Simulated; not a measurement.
## SrAs2Ru2 (I4/mmm): phonon-mediated transition temperature

Symmetry: I4/mmm, No. 139, tetragonal system. The conventional cell has a = 4.167 Å, b = 4.167 Å, c = 10.950 Å, α = 90.00°, β = 90.00°, γ = 90.00°. Nearest to Sr lie 10 As at 3.32 to 3.95 Å and 8 Ru at 3.44 Å. As has 4 Ru at 2.41 Å and 5 As at 3.05 to 3.82 Å and 5 Sr at 3.32 to 3.95 Å nearest. Nearest to Ru lie 4 As at 2.41 Å and 4 Ru at 2.95 Å and 4 Sr at 3.44 Å. Farther neighbours are not listed.

```xyz
5
Lattice="-2.0835 2.0835 5.4750 2.0835 -2.0835 5.4750 2.0835 2.0835 -5.4750" Properties=species:S:1:pos:R:3 pbc="T T T"
Sr    0.0000    0.0000    0.0000
As    0.0000    0.0000    7.0002
As    0.0000    0.0000    3.9499
Ru    2.0835    0.0000    2.7375
Ru    0.0000    2.0835    2.7375
```

```yaml
method: DFT PBEsol, scalar-relativistic, plane waves, PAW
program: unnamed code
settings_of_one_run: cutoff 420 eV, 12×12×12 k-mesh, Methfessel-Paxton occupations, smearing width 0.2 eV, 20×20×20 scattering mesh, 4×4×4 q-mesh, PAW set soft 2
cost: 5 runs, 7.4 min in all on 1 × NVIDIA GB200 with 16 threads of Arm Neoverse V2, shared host (the runs of this entry)
notes: The program’s warnings: phonon interpolation lacks quadrupole term. By the run’s own test λ is not converged in the fine mesh: it moves by 11 % between the two finest, and by up to 14 % in the other runs. The run’s transport test calls it not converged in the mesh; ρ(300 K) moves by 9 % in the component that moves most. μ* is a typed number, phonons are harmonic, and spin fluctuations are left out; at μ* = 0.13 McMillan’s formula turns 1 % in λ into about 6.5 % in Tc.
meshes: q 4×4×4, k 12×12×12, scattering 20×20×20
coupling_constant_lambda: 0.436
log_mean_phonon_energy_omega_log: 11.3 meV
allen_dynes_tc_at_mu_star_0p1: 0.896 K
allen_dynes_tc_at_mu_star_0p13: 0.454 K
anisotropic_eliashberg_tc_at_mu_star_0p1: 1.47 K
anisotropic_eliashberg_tc_at_mu_star_0p13: 0.989 K
```

In the last run (PBEsol, q 4×4×4, k 12×12×12, scattering 20×20×20), with λ = 0.44 and ħω_log = 11.3 meV, Tc at μ* = 0.13 is 0.45 K by McMillan's formula, 0.45 K by Allen and Dynes's and 0.99 K by the anisotropic Eliashberg equations. Raising μ* from 0.10 to 0.16 lowers the Allen–Dynes value from 0.90 to 0.18 K.

[Logs are printed without paths, hosts, clocks, repeated set-up lines and the standing remarks that a program may print on its own settings, such as how far it seeks lower states.]

[Hosts, paths, dates, database ids (printed as entryN), source tags and the programs' standing remarks are cut or masked in the printed files.]
